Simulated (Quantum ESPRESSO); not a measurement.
## BaO2: band edges, effective masses and transport

Wanted: the gap, valleys, effective masses and constant-relaxation-time transport of BaO2.

Main program and level: Quantum ESPRESSO 7.5; DFT LDA, scalar-relativistic, plane waves, GBRV ultrasoft pseudopotentials.

Report form: the programs' logs are mostly left out.

### 1. Starting point

The structure is orthorhombic, space group Cmmm (No. 65). Conventional cell: a = 3.875 Å, b = 7.921 Å, c = 3.664 Å, α = 90.00°, β = 90.00°, γ = 90.00°. Nearest to Ba lie 8 O at 2.77 Å. O has 1 O at 1.52 Å and 4 Ba at 2.77 Å nearest. Farther neighbours and most contacts between anions are not listed.

### 2. A first look on a coarse mesh

A cheap first run: it tells metal from semiconductor and sets the mesh and the occupations of what follows.

Contents of probe.in:

```
 &control
    calculation='scf',
    prefix='x',
    outdir='./tmp',
    pseudo_dir='./pseudo',
    tprnfor=.true.,
    tstress=.true.,
    verbosity='high',
 /
 &system
    ibrav=0,
    nat=3,
    ntyp=2,
    ecutwfc=45.0,
    ecutrho=270.0,
    occupations='smearing',
    smearing='gaussian',
    degauss=0.01,
 /
 &electrons
    conv_thr=1.0d-07,
    mixing_beta=0.7,
    electron_maxstep=100,
 /
ATOMIC_SPECIES
 Ba    137.3270  Ba.upf
 O      15.9990  O.upf
CELL_PARAMETERS angstrom
     1.937700000   -3.960469000    0.000000000
     1.937700000    3.960469000    0.000000000
     0.000000000    0.000000000    3.663740000
ATOMIC_POSITIONS crystal
 Ba     0.000000000   0.000000000   0.000000000
 O      0.403853000   0.596147000   0.500000000
 O      0.596147000   0.403853000   0.500000000
K_POINTS automatic
 6 6 6 0 0 0
```

Started as:

```sh
$ OMP_NUM_THREADS=1 mpirun -n 4 pw.x -nk 4 -in probe.in > probe.out
```

Run time: 6.6 s. Hardware: 4 MPI ranks of Arm Neoverse V2, shared host; peak memory 0.11 GiB; 26 s of CPU time.

A gap read on the k-mesh alone can miss the band edges.

This step gave:

| Property | Result |
| --- | --- |
| free energy | -1837.0077 eV |
| energy per atom | -612.3359 eV |
| volume per atom | 18.74 Å³ |
| pressure | -6.845 GPa |
| gap on the ground-state mesh | 2.276 eV |

Force by atom:

```csv
atom,x (eV/Å),y (eV/Å),z (eV/Å),size
Ba1,0.000,0.000,0.000,0.000
O2,0.000,-0.711,0.000,0.711
O3,0.000,0.711,0.000,0.711
```

The cell starts stretched (-6.8 GPa), and the mesh shows a gap of 2.28 eV.

### 3. Relaxing the structure

Gaps and masses hang on the geometry, which is therefore relaxed at this level first.

Contents of relax.in:

```
 &control
    calculation='vc-relax',
    prefix='x',
    outdir='./tmp',
    pseudo_dir='./pseudo',
    tprnfor=.true.,
    tstress=.true.,
    forc_conv_thr=2.0d-05,
    etot_conv_thr=1.0d-07,
    nstep=40,
 /
 &system
    ibrav=0,
    nat=3,
    ntyp=2,
    ecutwfc=45.0,
    ecutrho=270.0,
    occupations='fixed',
    nbnd=13,
 /
 &electrons
    conv_thr=1.0d-11,
    mixing_beta=0.7,
    electron_maxstep=100,
 /
 &ions
 /
 &cell
    press_conv_thr=0.1,
 /
ATOMIC_SPECIES
 Ba    137.3270  Ba.upf
 O      15.9990  O.upf
CELL_PARAMETERS angstrom
     1.937700000   -3.960469000    0.000000000
     1.937700000    3.960469000    0.000000000
     0.000000000    0.000000000    3.663740000
ATOMIC_POSITIONS crystal
 Ba     0.000000000   0.000000000   0.000000000
 O      0.403853000   0.596147000   0.500000000
 O      0.596147000   0.403853000   0.500000000
K_POINTS automatic
 8 8 6 0 0 0
```

Started as:

```sh
$ OMP_NUM_THREADS=1 mpirun -n 4 pw.x -nk 4 -in relax.in > relax.out
```

It took 2.5 min on 4 MPI ranks; peak memory 0.12 GiB.

Step by step:

```csv
step,energy less that of the first step (eV),largest force (eV/Å),volume (Å³)
1,0.0000,0.7112,56.23
2,-0.0730,0.2272,54.28
3,-0.1062,0.4478,52.07
4,-0.1134,0.2221,51.44
5,-0.1235,0.0179,50.61
6,-0.1335,0.1372,49.88
7,-0.1480,0.2328,48.89
8,-0.1669,0.3022,47.52
9,-0.1811,0.3265,45.73
10,-0.1870,0.3126,46.29
11,-0.1914,0.2059,46.44
12,-0.1954,0.0208,46.47
13,-0.1962,0.0840,46.33
14,-0.1967,0.0813,46.17
15,-0.1969,0.0335,46.08
16,-0.1969,0.0055,46.08
17,-0.1969,0.0001,46.09
18,-0.1969,0.0000,46.09
19,-0.1877,0.0076,46.09
```

```csv
cell as run,before,after,change
a (Å),4.409,3.929,-10.9 %
b (Å),4.409,3.929,-10.9 %
c (Å),3.664,3.460,-5.6 %
γ (°),127.86,120.34,-5.9 %
volume (Å³/atom),18.74,15.36,-18.0 %
```

The atoms that moved most (Å, as changes of fractional coordinates times the final cell):

```csv
atom,dx,dy,dz,length
O2,0.000,0.085,0.000,0.085
O3,0.000,-0.085,0.000,0.085
```

The relaxed structure:

```
CELL_PARAMETERS angstrom
1.95427 -3.40823 0.00000
1.95427 3.40823 0.00000
0.00000 0.00000 3.46012
ATOMIC_POSITIONS crystal
Ba 0.00000 0.00000 0.00000
O 0.39134 0.60866 0.50000
O 0.60866 0.39134 0.50000
```

This step gave:

```
free energy                  : -1837.1954 eV
energy per atom              : -612.3985 eV
volume per atom              : 15.36 Å³
pressure                     : 0.05833 GPa
gap on the ground-state mesh : 1.655 eV
```

The relaxation ends with a largest force of 0.0076 eV/Å.

### 4. Ground state

The self-consistent density of the unstrained cell, on which its band runs build.

Contents of scf.in:

```
 &control
    calculation='scf',
    prefix='x',
    outdir='./tmp',
    pseudo_dir='./pseudo',
    tprnfor=.true.,
    tstress=.true.,
 /
 &system
    ibrav=0,
    nat=3,
    ntyp=2,
    ecutwfc=45.0,
    ecutrho=270.0,
    occupations='fixed',
    nbnd=13,
 /
 &electrons
    conv_thr=1.0d-12,
    mixing_beta=0.7,
    electron_maxstep=100,
 /
ATOMIC_SPECIES
 Ba    137.3270  Ba.upf
 O      15.9990  O.upf
CELL_PARAMETERS angstrom
     1.954274262   -3.408227219    0.000000000
     1.954274262    3.408227219    0.000000000
     0.000000000    0.000000000    3.460118279
ATOMIC_POSITIONS crystal
 Ba     0.000000000   0.000000000   0.000000000
 O      0.391342786   0.608657214   0.500000000
 O      0.608657214   0.391342786   0.500000000
K_POINTS automatic
 8 8 6 0 0 0
```

Started as:

```sh
$ OMP_NUM_THREADS=1 mpirun -n 4 pw.x -nk 4 -in scf.in > scf.out
```

It took 8.7 s on 4 MPI ranks; peak memory 0.09 GiB.

At this level the gap is 1.66 eV on the k-mesh of the self-consistent run, which can miss the band edges.

### 5. Band mesh and path

A mesh of 12×12×12 points at fixed density shows where the extrema lie and feeds the interpolation.

nscf.in, as its differences from scf.in of step 4:

```diff
@@ -1,3 +1,4 @@
  &control
-    calculation='scf',
+  verbosity = 'high'
+    calculation='nscf',
     prefix='x',
@@ -5,6 +6,5 @@
     pseudo_dir='./pseudo',
-    tprnfor=.true.,
-    tstress=.true.,
  /
  &system
+  nbnd = 20
     ibrav=0,
@@ -15,5 +15,6 @@
     occupations='fixed',
-    nbnd=13,
  /
  &electrons
+  diago_full_acc = .true.
+  diago_thr_init = 1.0d-9
     conv_thr=1.0d-12,
@@ -34,2 +35,2 @@
 K_POINTS automatic
- 8 8 6 0 0 0
+ 12 12 12 0 0 0
```

Started as:

```sh
$ OMP_NUM_THREADS=1 mpirun -n 4 pw.x -nk 4 -in nscf.in > nscf.out
```

It took 19 s on 4 MPI ranks; peak memory 0.09 GiB; 77 s of CPU time.

Numbers from this step:

| Quantity | Value |
| --- | --- |
| gap on the band mesh | 1.656 eV |

### 6. Bands along a path

Eigenvalues along a path through the zone show the dispersion between the points of the mesh.

A path through the symmetry points, for the eye.

bands.in, as its differences from nscf.in of step 5:

```diff
@@ -2,3 +2,3 @@
   verbosity = 'high'
-    calculation='nscf',
+    calculation='bands',
     prefix='x',
@@ -34,3 +34,12 @@
  O      0.608657214   0.391342786   0.500000000
-K_POINTS automatic
- 12 12 12 0 0 0
+K_POINTS crystal
+ 92
+   0.000000000  0.000000000  0.000000000 1
+  -0.062500000  0.062500000  0.000000000 1
+  -0.125000000  0.125000000  0.000000000 1
+  -0.187500000  0.187500000  0.000000000 1
+  -0.250000000  0.250000000  0.000000000 1
+  -0.312500000  0.312500000  0.000000000 1
+  -0.375000000  0.375000000  0.000000000 1
+  -0.437500000  0.437500000  0.000000000 1
+      [... 84 more points cut here ...]
```

Started as:

```sh
$ OMP_NUM_THREADS=1 mpirun -n 4 pw.x -nk 4 -in bands.in > bands.out
```

Run time: 6 s. Hardware: 4 MPI ranks; peak memory 0.09 GiB.

Electronic bands along the path, in eV, zero at the Fermi or highest occupied level of the dense run; v1 is the highest filled band, c1 the lowest empty one:

```csv
point,v4,v3,v2,v1,c1,c2,c3,c4
Γ,-3.69,-3.18,-1.95,-0.17,1.66,4.70,4.83,6.06
halfway,-3.72,-3.56,-1.01,-0.63,1.91,3.47,5.26,6.93
Y,-3.78,-3.69,-1.17,-0.19,2.26,3.57,4.83,7.54
halfway,-4.04,-3.97,-1.08,-0.23,2.71,3.68,5.26,7.11
C0,-4.48,-4.40,-0.85,-0.34,3.81,3.95,5.51,5.83
jump to Σ0,-4.48,-4.40,-0.85,-0.34,3.81,3.95,5.51,5.83
halfway,-4.44,-4.21,-1.12,-0.34,3.18,4.60,5.05,5.42
Γ,-3.69,-3.18,-1.95,-0.17,1.66,4.70,4.83,6.06
halfway,-4.62,-4.04,-1.71,-0.53,3.25,4.05,5.01,5.67
Z,-5.47,-4.87,-1.43,-0.83,3.31,3.64,4.91,6.95
halfway,-3.85,-3.48,-1.79,-1.59,4.00,4.45,6.21,7.04
A0,-3.82,-3.74,-1.44,-1.21,3.64,6.49,7.08,7.14
jump to E0,-3.82,-3.74,-1.44,-1.21,3.64,6.49,7.08,7.14
halfway,-4.76,-4.73,-1.01,-0.47,2.94,6.60,6.70,8.00
T,-5.31,-4.79,-0.81,0.00,2.47,6.42,6.53,8.68
halfway,-4.73,-4.58,-1.05,-0.10,3.12,4.25,6.77,6.85
Y,-3.78,-3.69,-1.17,-0.19,2.26,3.57,4.83,7.54
jump to Γ,-3.69,-3.18,-1.95,-0.17,1.66,4.70,4.83,6.06
halfway,-4.21,-4.04,-1.22,-0.34,2.72,3.63,5.35,6.71
S,-4.94,-4.73,-0.51,-0.39,2.63,3.90,5.68,7.52
halfway,-3.98,-3.88,-1.42,-0.78,3.52,4.92,6.80,6.89
R,-3.26,-3.20,-2.10,-1.16,4.17,5.47,6.43,6.72
halfway,-4.28,-4.06,-1.53,-1.41,4.03,4.61,6.16,6.58
Z,-5.47,-4.87,-1.43,-0.83,3.31,3.64,4.91,6.95
halfway,-5.32,-5.26,-1.08,-0.67,4.21,5.06,5.79,6.18
T,-5.31,-4.79,-0.81,0.00,2.47,6.42,6.53,8.68
```

On this path the gap is indirect, 1.66 eV, with the valence top at T and the conduction bottom at Γ. The least direct gap is 1.83 eV.

### 7. Curvature at the band edges

Central differences along 13 directions give the curvature at each extremum. Two step lengths are used, which the caption names.

bands.in, as its differences from that of step 6:

```diff
@@ -35,11 +35,11 @@
 K_POINTS crystal
- 92
+ 265
    0.000000000  0.000000000  0.000000000 1
-  -0.062500000  0.062500000  0.000000000 1
-  -0.125000000  0.125000000  0.000000000 1
-  -0.187500000  0.187500000  0.000000000 1
-  -0.250000000  0.250000000  0.000000000 1
-  -0.312500000  0.312500000  0.000000000 1
-  -0.375000000  0.375000000  0.000000000 1
-  -0.437500000  0.437500000  0.000000000 1
-      [... 84 more points cut here ...]
+   0.002488259  0.002488259  0.000000000 1
+  -0.004339490  0.004339490  0.000000000 1
+   0.000000000  0.000000000  0.004405559 1
+  -0.001309018  0.004827948  0.000000000 1
+   0.004827948 -0.001309018  0.000000000 1
+   0.001759465  0.001759465  0.003115201 1
+   0.001759465  0.001759465 -0.003115201 1
+      [... 257 more points cut here ...]
```

The job ended after 16 s (4 MPI ranks; peak memory 0.09 GiB).

Numbers from this step:

- gap: 1.656 eV
- least direct gap at the extrema: 1.83 eV

Principal masses from central differences at 0.008 and 0.03 1/Å; none where several bands meet, where no mass tensor could be fitted or where the gap at the point is too small for a parabola; 0.04 and 0.08 1/Å away from Γ, extrapolated to zero step, since the plane-wave count jumps with k. Band extrema:

```csv
band,point,k1,k2,k3,valleys in the zone,degeneracy,E - E_VBM (eV),direct gap there (eV),m1 (m_e),m2 (m_e),m3 (m_e),DOS mass of one valley (m_e),conductivity mass (m_e),non-parabolicity (1/eV)
conduction,Γ,0,0,0,1,1,1.656,1.83,0.357,0.583,1.02,0.596,0.545,-
conduction,T,-0.5,0.5,-0.5,1,1,2.468,2.468,0.325,0.46,0.828,0.498,0.464,-
conduction,S,0,-0.5,0,2,1,2.632,3.026,0.32,0.542,0.829,0.524,0.486,-
valence,T,-0.5,0.5,-0.5,1,1,0,2.468,0.462,1,6.39,1.44,0.904,-
valence,Γ,0,0,0,1,1,-0.1745,1.83,1.6,1.65,7.39,2.69,2.2,-
```

Cartesian directions of the cell. Directional masses, by row:

```csv
band,point,branch from the edge,offset from the edge (eV),m along 100 (m_e),m along 010 (m_e),m along 001 (m_e),m along 110 (m_e),m along 101 (m_e),m along 011 (m_e),m along 111 (m_e)
conduction,Γ,1,0,0.583,1.02,0.357,0.744,0.443,0.527,0.545
conduction,T,1,0,0.46,0.325,0.828,0.381,0.591,0.467,0.465
conduction,S,1,0,0.825,0.321,0.542,0.44,0.654,0.403,0.469
valence,T,1,0,0.462,1,6.36,0.633,0.862,1.74,0.904
valence,Γ,1,0,7.41,1.6,1.66,2.63,2.7,1.63,2.2
```

Band alignment, in eV, zero at the valence-band maximum:

```csv
,energy (eV)
conduction Γ,1.66
conduction T,2.47
conduction S,2.63
valence T,0.00
valence Γ,-0.17
```

The refined gap is 1.656 eV, within a few meV of the value on the ground-state mesh. Spin–orbit coupling is left out, and with these heavy atoms it can move the edges and change the masses.

(Part 1 of 2 ends here.)

[Launcher and loader lines and one remark on files are left out of these logs.]

[Logs are printed without paths, hosts, clocks, repeated set-up lines and the standing remarks that a program may print on its own settings, such as how far it seeks lower states.]

[Hosts, paths, dates, database ids (printed as entryN), source tags and the programs' standing remarks are cut or masked in the printed files.]
